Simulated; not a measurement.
# The substitutional impurity C_N in GaN (F-43m) at charge −1

Wanted: the geometry of C_N at charge −1 in GaN (F-43m), and the states that it brings. We take a cell of 54 host atoms with 1 N taken out and 1 C put in.

Program: an electronic-structure code. Level of theory: plane-wave PAW DFT, r2SCAN; relaxation and single points of a defect supercell at fixed charge in a uniform background. Results are calculated unless marked as measured.

### Step 1. Starting point

The cell holds 54 atoms: 27 Ga, 26 N and 1 C. Its edges and angles: a = 9.542 Å, b = 9.542 Å, c = 9.542 Å, α = 60.0°, β = 60.0°, γ = 60.0°. It derives from GaN (space group F-43m). Nearest the centre at fractional (0.417, 0.417, 0.417): C28 at 0.00 Å, Ga29 at 1.95 Å, Ga45 at 1.95 Å, Ga33 at 1.95 Å, Ga27 at 1.95 Å, N46 at 3.18 Å, N34 at 3.18 Å, N16 at 3.18 Å. The cell carries charge −1.

Coordinates:

```xyz
54
Lattice="0.0000 6.7473 6.7473 6.7473 0.0000 6.7473 6.7473 6.7473 0.0000" Properties=species:S:1:pos:R:3 pbc="T T T"
Ga    0.0000    0.0000    0.0000
N     1.1245    1.1245    1.1245
Ga    2.2491    2.2491    0.0000
N     3.3736    3.3736    1.1245
Ga    4.4982    4.4982    0.0000
N     5.6227    5.6227    1.1245
Ga    2.2491    0.0000    2.2491
N     3.3736    1.1245    3.3736
Ga    4.4982    2.2491    2.2491
N     5.6227    3.3736    3.3736
Ga    6.7473    4.4982    2.2491
N     7.8718    5.6227    3.3736
Ga    4.4982    0.0000    4.4982
N     5.6227    1.1245    5.6227
Ga    6.7473    2.2491    4.4982
N     7.8718    3.3736    5.6227
Ga    8.9964    4.4982    4.4982
N    10.1209    5.6227    5.6227
Ga    0.0000    2.2491    2.2491
N     1.1245    3.3736    3.3736
Ga    2.2491    4.4982    2.2491
N     3.3736    5.6227    3.3736
Ga    4.4982    6.7473    2.2491
N     5.6227    7.8718    3.3736
Ga    2.2491    2.2491    4.4982
N     3.3736    3.3736    5.6227
Ga    4.4982    4.4982    4.4982
C     5.6227    5.6227    5.6227
Ga    6.7473    6.7473    4.4982
N     7.8718    7.8718    5.6227
Ga    4.4982    2.2491    6.7473
N     5.6227    3.3736    7.8718
Ga    6.7473    4.4982    6.7473
N     7.8718    5.6227    7.8718
Ga    8.9964    6.7473    6.7473
N    10.1209    7.8718    7.8718
Ga    0.0000    4.4982    4.4982
N     1.1245    5.6227    5.6227
Ga    2.2491    6.7473    4.4982
N     3.3736    7.8718    5.6227
Ga    4.4982    8.9964    4.4982
N     5.6227   10.1209    5.6227
Ga    2.2491    4.4982    6.7473
N     3.3736    5.6227    7.8718
Ga    4.4982    6.7473    6.7473
N     5.6227    7.8718    7.8718
Ga    6.7473    8.9964    6.7473
N     7.8718   10.1209    7.8718
Ga    4.4982    4.4982    8.9964
N     5.6227    5.6227   10.1209
Ga    6.7473    6.7473    8.9964
N     7.8718    7.8718   10.1209
Ga    8.9964    8.9964    8.9964
N    10.1209   10.1209   10.1209
```

The host's dielectric constants go in as inputs: 6.00 for the electrons alone, 10.56 with the ions, computed on the host (DFPT, PBEsol, on the r2SCAN cell), and a cell off the functional's own equilibrium shifts the ionic part.

The cell's shortest repeat is 9.5 Å.

### Step 2. Geometry, r2SCAN

Each atom starts 0.05 Å or so off its site in a random direction: a symmetric start keeps its symmetry, and would miss off-centre moves and Jahn–Teller distortions. Forces are taken on a 2×2×2 shifted mesh. The cell holds 1 electron more than the neutral one, with a uniform background that keeps it neutral on the whole.

File qm1.relax/input.yaml:

```yaml
crystal:
  lattice:
    - [0.0, 6.74729083, 6.74729083]
    - [6.74729083, 0.0, 6.74729083]
    - [6.74729083, 6.74729083, 0.0]
  atoms:
    - { symbol: Ga, position: [0.0, 0.0, 0.0] }
    - { symbol: "N", position: [0.08333333, 0.08333333, 0.08333333] }
    - { symbol: Ga, position: [0.0, 0.0, 0.33333333] }
    - { symbol: "N", position: [0.08333333, 0.08333333, 0.41666667] }
    - { symbol: Ga, position: [0.0, 0.0, 0.66666667] }
    - { symbol: "N", position: [0.08333333, 0.08333333, 0.75] }
    - { symbol: Ga, position: [0.0, 0.33333333, 0.0] }
    - { symbol: "N", position: [0.08333333, 0.41666667, 0.08333333] }
    - { symbol: Ga, position: [0.0, 0.33333333, 0.33333333] }
    - { symbol: "N", position: [0.08333333, 0.41666667, 0.41666667] }
    - { symbol: Ga, position: [0.0, 0.33333333, 0.66666667] }
    - { symbol: "N", position: [0.08333333, 0.41666667, 0.75] }
    - { symbol: Ga, position: [0.0, 0.66666667, 0.0] }
    - { symbol: "N", position: [0.08333333, 0.75, 0.08333333] }
    - { symbol: Ga, position: [0.0, 0.66666667, 0.33333333] }
    - { symbol: "N", position: [0.08333333, 0.75, 0.41666667] }
    - { symbol: Ga, position: [0.0, 0.66666667, 0.66666667] }
    - { symbol: "N", position: [0.08333333, 0.75, 0.75] }
    - { symbol: Ga, position: [0.33333333, 0.0, 0.0] }
    - { symbol: "N", position: [0.41666667, 0.08333333, 0.08333333] }
    - { symbol: Ga, position: [0.33333333, 0.0, 0.33333333] }
    - { symbol: "N", position: [0.41666667, 0.08333333, 0.41666667] }
    - { symbol: Ga, position: [0.33333333, 0.0, 0.66666667] }
    - { symbol: "N", position: [0.41666667, 0.08333333, 0.75] }
    - { symbol: Ga, position: [0.33333333, 0.33333333, 0.0] }
    - { symbol: "N", position: [0.41666667, 0.41666667, 0.08333333] }
    - { symbol: Ga, position: [0.33333333, 0.33333333, 0.33333333] }
    - { symbol: C, position: [0.41666667, 0.41666667, 0.41666667] }
    - { symbol: Ga, position: [0.33333333, 0.33333333, 0.66666667] }
    - { symbol: "N", position: [0.41666667, 0.41666667, 0.75] }
    - { symbol: Ga, position: [0.33333333, 0.66666667, 0.0] }
    - { symbol: "N", position: [0.41666667, 0.75, 0.08333333] }
    - { symbol: Ga, position: [0.33333333, 0.66666667, 0.33333333] }
    - { symbol: "N", position: [0.41666667, 0.75, 0.41666667] }
    - { symbol: Ga, position: [0.33333333, 0.66666667, 0.66666667] }
    - { symbol: "N", position: [0.41666667, 0.75, 0.75] }
    - { symbol: Ga, position: [0.66666667, 0.0, 0.0] }
    - { symbol: "N", position: [0.75, 0.08333333, 0.08333333] }
    - { symbol: Ga, position: [0.66666667, 0.0, 0.33333333] }
    - { symbol: "N", position: [0.75, 0.08333333, 0.41666667] }
    - { symbol: Ga, position: [0.66666667, 0.0, 0.66666667] }
    - { symbol: "N", position: [0.75, 0.08333333, 0.75] }
    - { symbol: Ga, position: [0.66666667, 0.33333333, 0.0] }
    - { symbol: "N", position: [0.75, 0.41666667, 0.08333333] }
    - { symbol: Ga, position: [0.66666667, 0.33333333, 0.33333333] }
    - { symbol: "N", position: [0.75, 0.41666667, 0.41666667] }
    - { symbol: Ga, position: [0.66666667, 0.33333333, 0.66666667] }
    - { symbol: "N", position: [0.75, 0.41666667, 0.75] }
    - { symbol: Ga, position: [0.66666667, 0.66666667, 0.0] }
    - { symbol: "N", position: [0.75, 0.75, 0.08333333] }
    - { symbol: Ga, position: [0.66666667, 0.66666667, 0.33333333] }
    - { symbol: "N", position: [0.75, 0.75, 0.41666667] }
    - { symbol: Ga, position: [0.66666667, 0.66666667, 0.66666667] }
    - { symbol: "N", position: [0.75, 0.75, 0.75] }
  host:
    repeats: [3, 3, 3]
    atoms:
      - { symbol: Ga, position: [0.0, 0.0, 0.0] }
      - { symbol: "N", position: [0.25, 0.25, 0.25] }
total_charge: -1
basis:
  ecutwfc: 500
  xc_grid: 2
hamiltonian:
  xc: r2scan
  pseudopotentials: { kind: paw, paw: { folder: soft_1 } }
kpoints:
  mp_grid: { grid: [2, 2, 2], shift: [0.5, 0.5, 0.5] }
scf:
  occupations: { method: fixed }
  max_iter: 60
output:
  forces: true
  charged_corrections:
    epsilon: 6.0
    static_epsilon: 10.56
    defect_position: [0.416667, 0.416667, 0.416667]
relax:
  f_tol: 0.02
  max_steps: 80
  random_displacement: { amplitude: 0.05, seed: 6411 }
checkpoint:
  write: "../qm1.relax.run"
  compress: false
  write_wavefunctions: true
  write_every: 100000
```

Launch:

```sh
$ dft run input.yaml --threads 4 --pin off --max-ram 15073MiB --backend cpu --events-out ev --progress --plain --runs-dir out
```

Numbers of over 12 decimals in the logs are rounded to 6 here.

The log of the run:

```text
[... repeated set-up lines and file paths are left out, and long positions are rounded to six places ...]
Engine: dft, aarch64-unknown-linux-gnu
Pseudopotentials: kind: paw
Pseudopotential: Ga, paw, valence charge 13, recommended cutoff 500 eV (meta_gga), soft_1/Ga.paw
Pseudopotential: N, paw, valence charge 5, recommended cutoff 500 eV (meta_gga), soft_1/N.paw
Pseudopotential: C, paw, valence charge 4, recommended cutoff 500 eV (meta_gga), soft_1/C.paw
Functional definition: r2SCAN
  parameter k0 = 0.174
  parameter k1 = 0.065
  parameter a1 = 4.9479
  exchange = r2scan_x(k0 = k0, k1 = k1, a1 = a1)
  correlation = r2scan_c
Crystal: 54 atoms, lattice volume = 614.353 Å³
Basis set: ecut = 500 eV, 15593 PW (Γ), exchange–correlation on 144×144×144 points (8 copies of the dense FFT grid, shifted against one another)
Bands: 297, of which v1, the nominal top of the filled ones, is band 243 counted from 1 (242 counted from 0)
Symmetry: 1 space group operations
k-points: 4 of 8 (time reversal used)
Non-local potential: Ga, projectors of the file, l = 0: 2, l = 1: 2, l = 2: 3, l = 3: 1
Non-local potential: N, projectors of the file, l = 0: 2, l = 1: 2, l = 2: 1
Non-local potential: C, projectors of the file, l = 0: 2, l = 1: 2, l = 2: 1
PAW form: soft (Blöchl's): semilocal exchange-correlation on the pseudo side does not see the compensation charge
PAW frozen core: Ga, regenerated for the run's functional (the file was generated under x = pbe(κ = 0.804, μ = 0.219515), c = pbe(β = 0.066725))
PAW frozen core: N, regenerated for the run's functional (the file was generated under x = pbe(κ = 0.804, μ = 0.219515), c = pbe(β = 0.066725))
PAW frozen core: C, regenerated for the run's functional (the file was generated under x = pbe(κ = 0.804, μ = 0.219515), c = pbe(β = 0.066725))
PAW one-centre angular grid: Ga, 590 points (default); XC on 160 Gauss nodes
PAW one-centre angular grid: N, 302 points (default); XC on 160 Gauss nodes
PAW one-centre angular grid: C, 302 points (default); XC on 219 of its mesh's 2255 points in the sphere
Initial density: superposition of atomic densities (chi_scale 0.1, normalization cell, long waves kept (reshape's long-wave potential 0.18 eV rms))
Initial wavefunctions: pseudopotential atomic-orbital guess
Functional: x = r2scan, c = r2scan; τ floored in thin density (d = 2e-4 eV/Å³)
SCF iter   1: F=—  HF=-112627.509169 eV  |F-HF|=—  |Δ(HF+E_count)|=         —  Δρ=1.11e-1  dr2=7.15e1  dr2_τ=8.08e0  ethr=3.10e-3  ⟨swp⟩=4.0  Hψ=3126  notcnv=0  defer=198
preconditioner: auto → Resta (q_TF=auto, 2.624 Å⁻¹)  ε∞=4.5  [insulator: Δε(μ)=3.312 eV  Ē_g=17.635 eV  n_scr=168 (ndim 8)  ℏωp=33.0 eV  f_vac=0.000  ε∞_Penn≈4.5]
SCF iter   2: F=—  HF=-112613.230855 eV  |F-HF|=—  |Δ(HF+E_count)|=    1.43e1  Δρ=5.00e-2  dr2=1.02e1  dr2_τ=9.97e-1  ethr=3.10e-3  ⟨swp⟩=3.0  Hψ=2294  notcnv=0  defer=205
SCF iter   3: F=—  HF=-112614.248270 eV  |F-HF|=—  |Δ(HF+E_count)|=    1.02e0  Δρ=1.74e-2  dr2=1.48e0  dr2_τ=1.01e-1  ethr=2.11e-3  ⟨swp⟩=2.0  Hψ=1333  notcnv=0  defer=202
SCF iter   4: F=—  HF=-112614.224419 eV  |F-HF|=—  |Δ(HF+E_count)|=   2.39e-2  Δρ=3.84e-3  dr2=8.43e-2  dr2_τ=1.38e-2  ethr=3.04e-4  ⟨swp⟩=2.5  Hψ=1917  notcnv=0  defer=203
SCF iter   5: F=—  HF=-112614.229838 eV  |F-HF|=—  |Δ(HF+E_count)|=   5.42e-3  Δρ=2.29e-3  dr2=1.63e-2  dr2_τ=5.73e-4  ethr=1.74e-5  ⟨swp⟩=2.0  Hψ=1963  notcnv=0  defer=208
SCF iter   6: F=—  HF=-112614.232847 eV  |F-HF|=—  |Δ(HF+E_count)|=   3.01e-3  Δρ=6.64e-4  dr2=3.32e-3  dr2_τ=2.31e-4  ethr=3.35e-6  ⟨swp⟩=2.0  Hψ=1975  notcnv=0  defer=208
SCF iter   7: F=—  HF=-112614.231959 eV  |F-HF|=—  |Δ(HF+E_count)|=   8.88e-4  Δρ=1.49e-4  dr2=1.41e-4  dr2_τ=5.50e-6  ethr=6.83e-7  ⟨swp⟩=2.0  Hψ=2056  notcnv=0  defer=208
SCF iter   8: F=—  HF=-112614.232040 eV  |F-HF|=—  |Δ(HF+E_count)|=   8.14e-5  Δρ=4.60e-5  dr2=1.01e-5  dr2_τ=8.86e-7  ethr=2.90e-8  ⟨swp⟩=2.0  Hψ=1967  notcnv=0  defer=208
SCF iter   9: F=-112614.232042 eV  HF=-112614.232047 eV  |F-HF|=4.44e-6  |Δ(HF+E_count)|=   6.64e-6  Δρ=2.73e-5  dr2=4.35e-6  dr2_τ=5.43e-7  ethr=2.06e-9  ⟨swp⟩=4.0  Hψ=3683  notcnv=0
SCF 1 converged in 9 iterations: F = -112614.232042 eV  dr2 = 4.35e-6
  greatest PAW one-centre occupation: 0.994 electrons in one spin orbital (limit 2), on the Ga atom at site 24 (counted from 0), in its partial waves of l = 2
relax step   1: F+E_penalty+E_count = -112614.23204216 eV  Δ(F+E_penalty+E_count) = +0.000e0 eV  max|allowed force component| = 1.627e0 eV/Å  Δτ_max = 0.0000 Å  (9 SCF iters, dr2 threshold 1.00e-5 eV, accepted)
[... the SCF cycles and remarks between the steps are left out from here to the last step ...]
relax step   2: F+E_penalty+E_count = -112615.13545145 eV  Δ(F+E_penalty+E_count) = -9.034e-1 eV  max|allowed force component| = 8.001e-1 eV/Å  Δτ_max = 0.0481 Å  (6 SCF iters, dr2 threshold 1.00e-4 eV, accepted)
relax step   3: F+E_penalty+E_count = -112615.46887051 eV  Δ(F+E_penalty+E_count) = -3.334e-1 eV  max|allowed force component| = 1.227e-2 eV/Å  Δτ_max = 0.0425 Å  (6 SCF iters, dr2 threshold 4.00e-5 eV, accepted)
iter 1 solved again at ethr=1.02e-9 eV; its pass at ethr=3.10e-3 eV (dr2=4.98e-6 eV) is discarded
SCF iter   1: F=—  HF=-112615.468875 eV  |F-HF|=—  |Δ(HF+E_count)|=         —  Δρ=3.10e-5  dr2=4.97e-6  dr2_τ=4.35e-7  ethr=1.02e-9  ⟨swp⟩=1.0  Hψ=3004  notcnv=0  defer=201
SCF iter   2: F=—  HF=-112615.468874 eV  |F-HF|=—  |Δ(HF+E_count)|=   6.54e-7  Δρ=1.47e-5  dr2=1.22e-6  dr2_τ=6.54e-8  ethr=1.02e-9  ⟨swp⟩=2.0  Hψ=1963  notcnv=0  defer=201
SCF iter   3: F=—  HF=-112615.468875 eV  |F-HF|=—  |Δ(HF+E_count)|=   5.72e-7  Δρ=9.69e-6  dr2=5.41e-7  dr2_τ=8.92e-9  ethr=2.52e-10  ⟨swp⟩=2.0  Hψ=1419  notcnv=0  defer=201
SCF iter   4: F=-112615.468875 eV  HF=-112615.468875 eV  |F-HF|=6.69e-10  |Δ(HF+E_count)|=   3.81e-7  Δρ=1.73e-6  dr2=1.65e-8  dr2_τ=2.53e-9  ethr=2.06e-11  ⟨swp⟩=2.0  Hψ=3494  notcnv=0
SCF 4 converged in 4 iterations: F = -112615.468875 eV  dr2 = 1.65e-8
relax step   4: F+E_penalty+E_count = -112615.46887509 eV  Δ(F+E_penalty+E_count) = -4.574e-6 eV  max|allowed force component| = 1.209e-2 eV/Å  Δτ_max = 0.0000 Å  (4 SCF iters, accepted)
NSCF: frozen V_eff on 4 k-points
the band table was solved once a step of the walk had ended and its energy, with any forces and stress, was formed, with the checks that follow a solve (4543 applications of the Hamiltonian). They found nothing against the state; [...]
iter 1 solved again at ethr=3.42e-12 eV; its pass at ethr=3.10e-3 eV (dr2=1.66e-8 eV) is discarded
SCF iter   1: F=—  HF=-112615.468875 eV  |F-HF|=—  |Δ(HF+E_count)|=         —  Δρ=1.73e-6  dr2=1.65e-8  dr2_τ=2.54e-9  ethr=3.42e-12  ⟨swp⟩=2.0  Hψ=4264  notcnv=0
SCF iter   2: F=-112615.468875 eV  HF=-112615.468875 eV  |F-HF|=2.79e-9  |Δ(HF+E_count)|=   3.57e-9  Δρ=7.85e-7  dr2=3.72e-9  dr2_τ=2.57e-10  ethr=3.40e-12  ⟨swp⟩=3.0  Hψ=3102  notcnv=0
SCF 5 converged in 2 iterations: F = -112615.468875 eV  dr2 = 3.72e-9
NSCF: frozen V_eff on 4 k-points
the band table was solved once a step of the walk had ended and its energy, with any forces and stress, was formed, with the checks that follow a solve (3595 applications of the Hamiltonian). They found nothing against the state; [...]
SCF converged after 2 iterations
Free energy (F): -112615.468875 eV
Harris-Foulkes:  -112615.468875 eV  (|F-HF|=2.79e-9)
Internal energy: -112615.468875 eV  (E = F + TS)
E sigma→0 (E₀):  -112615.468875 eV
Fermi energy:    9.815649 eV
--- Per-component energies (eV) ---
  E_band       = -395.991010
  E_kinetic    = 6470.563037
  E_local      = -38067.424127  (includes V_loc(G=0)·N_el)
  E_nonlocal   = -1446.063765
  E_hartree    = 24202.437293
  E_xc         = -3128.880918
  E_vxc        = -3780.002606  (∫ρ·V_xc dr)
  E_paw        = -57784.862651  (= ΣΔE_a)
  E_vpaw       = -12183.797315  (= ΣTr[D̂ρ^β])
  E_aug_tail   = 0.000474  (compensation charges beyond the density's cutoff)
  E_vtau       = 205.859034  (kinetic-family band-sum trace: ∫τ·v_τ [+ j·A + Jᵃ·Aᵃ] dr)
  E_ewald      = -42842.811995
  E_core_change = -18.426223  (= ΣΔE_core)
  E_smearing   = -0.000000  (= −TS)
  E_closure    = 0.000000  (closes the sum)
  E_deformation_potential = -18.107673  (in the stress; not in F)
  Σ components = -112615.468875   (vs F -112615.468875, Δ=0.00e0)
--- Forces (eV/Å), atoms counted from 1 ---
  atom   1  Ga     0.00003606    -0.00286811     0.00365133
  atom   2  N     -0.00430063    -0.00185915    -0.00201842
  [... 9 atoms left out ...]
  atom  12  N      0.00599347     0.00527583     0.00468780
  [... 3 atoms left out ...]
  atom  16  N      0.00300012     0.00765509    -0.00312253
  [... 10 atoms left out ...]
  atom  27  Ga     0.01042608     0.00431545     0.00354577
  atom  28  C      0.00295573     0.00519991     0.00171015
  atom  29  Ga     0.00122143    -0.00664677     0.01203663
  atom  30  N     -0.00657705    -0.00851042    -0.00577668
  [... 2 atoms left out ...]
  atom  33  Ga    -0.00527547     0.00322029    -0.00604169
  atom  34  N     -0.00470986    -0.00429042     0.00304849
  [... 10 atoms left out ...]
  atom  45  Ga     0.00608595    -0.00243781    -0.00772254
  atom  46  N      0.00094932    -0.00657249    -0.00141676
  [... 8 atoms left out ...]
  max |Σ_I F_I| component: 4.19e-3 eV/Å
--- Charged-cell corrections in eV (Makov–Payne, q = -1.000 e, ε = 10.560) ---
  F (periodic)     = -112615.468875  (uncorrected; the corrections below are reported, never added to it)
  E_corr1          = +0.231646  (monopole, q²α_M/2εL)
  F Makov-Payne    = -112615.237229  (F + E_corr1; no measured alignment; for a localised charge, not one spread in a band: unchecked)
  no potential alignment in this run, which stands beside a crystal: run the host's input off dft write-host-input, and read the two finished runs by dft place-levels (neither reads a slab, a wire or a sheet, whose cell leaves a vacuum)
--- Band table (eV) ---
  k-point 0: bands = ["-7.2641", "-6.7933", "-6.6067", "-6.6049", [... 289 left out ...] "18.7739", "18.9387", "19.1144", "20.1037"]
  k-point 1: bands = ["-7.0841", "-6.9175", "-6.7784", "-6.6751", [... 289 left out ...] "18.5770", "18.6301", "19.1624", "19.2859"]
  [... further k-points left out ...]
--- Relaxed structure (4 steps of the walk, 4 accepted, 0 SCFs on fresh bases) ---
  F+E_penalty+E_count = -112615.46887509 eV   max|allowed force component| = 1.209e-2 eV/Å
  atoms:
    - { symbol: Ga, position: [0.000413, 0.000653, 0.000569] }
    - { symbol: N, position: [0.083663, 0.083938, 0.083843] }
    [... 9 atoms left out ...]
    - { symbol: N, position: [0.081719, 0.416908, 0.752711] }
    [... 3 atoms left out ...]
    - { symbol: N, position: [0.081794, 0.752919, 0.416744] }
    [... 10 atoms left out ...]
    - { symbol: Ga, position: [0.334848, 0.335038, 0.334861] }
    - { symbol: C, position: [0.416968, 0.417231, 0.417082] }
    - { symbol: Ga, position: [0.334739, 0.334965, 0.663614] }
    - { symbol: N, position: [0.416749, 0.416882, 0.752796] }
    [... 2 atoms left out ...]
    - { symbol: Ga, position: [0.334801, 0.663733, 0.334903] }
    - { symbol: N, position: [0.416730, 0.752808, 0.416902] }
    [... 10 atoms left out ...]
    - { symbol: Ga, position: [0.663487, 0.335036, 0.334923] }
    - { symbol: N, position: [0.752690, 0.416893, 0.416880] }
    [... 8 atoms left out ...]
```

The job ended after 4.1 min (4 threads of Arm Neoverse V1, shared host; peak memory 5.2 GiB; 16 min of CPU time).

Relaxation path:

| step | energy less that of the first step (eV) | largest force component (eV/Å) |
| --- | --- | --- |
| 1 | 0.0000 | 1.6274 |
| 2 | -0.9034 | 0.8001 |
| 3 | -1.2368 | 0.0123 |
| 4 | -1.2368 | 0.0121 |

The atoms that moved most (Å, from the sites as typed, ahead of the random displacement, the mean shift of all atoms taken out):

| atom | dx | dy | dz | length |
| --- | --- | --- | --- | --- |
| Ga27 | 0.016 | 0.016 | 0.016 | 0.027 |
| Ga29 | -0.016 | -0.016 | 0.015 | 0.027 |
| Ga45 | 0.016 | -0.016 | -0.015 | 0.027 |
| Ga33 | -0.015 | 0.016 | -0.015 | 0.027 |
| N46 | -0.003 | 0.015 | 0.014 | 0.021 |
| N16 | 0.014 | -0.015 | 0.004 | 0.021 |
| N30 | 0.014 | 0.015 | -0.003 | 0.021 |
| N32 | 0.004 | -0.014 | 0.014 | 0.021 |

The largest force component ends at 0.0121 eV/Å, within the tolerance of 0.02 eV/Å. The energy fell by 1.24 eV, counted from the randomly displaced start.

Neighbours of C28 at the end:

| atom | distance (Å) |
| --- | --- |
| Ga33 | 1.921 |
| Ga45 | 1.921 |
| Ga29 | 1.921 |
| Ga27 | 1.921 |
| N34 | 3.200 |
| N44 | 3.200 |
| N22 | 3.201 |
| N10 | 3.201 |
| N24 | 3.201 |
| N32 | 3.201 |
| N30 | 3.201 |
| N16 | 3.201 |
| N40 | 3.201 |
| N12 | 3.201 |
| N26 | 3.201 |
| N46 | 3.201 |

(Continued in part 2 of 2.)

[Logs are printed without paths, hosts, clocks, repeated set-up lines and the standing remarks that a program may print on its own settings, such as how far it seeks lower states.]

[Hosts, paths, dates, database ids (printed as entryN), source tags and the programs' standing remarks are cut or masked in the printed files.]

[A defect's name tells the site on which it was built; relaxed atoms can leave that site.]

[For some hosts the program warned that the k-mesh of the response run may be too coarse for force constants and the static dielectric constant; such warnings are not shown here.]
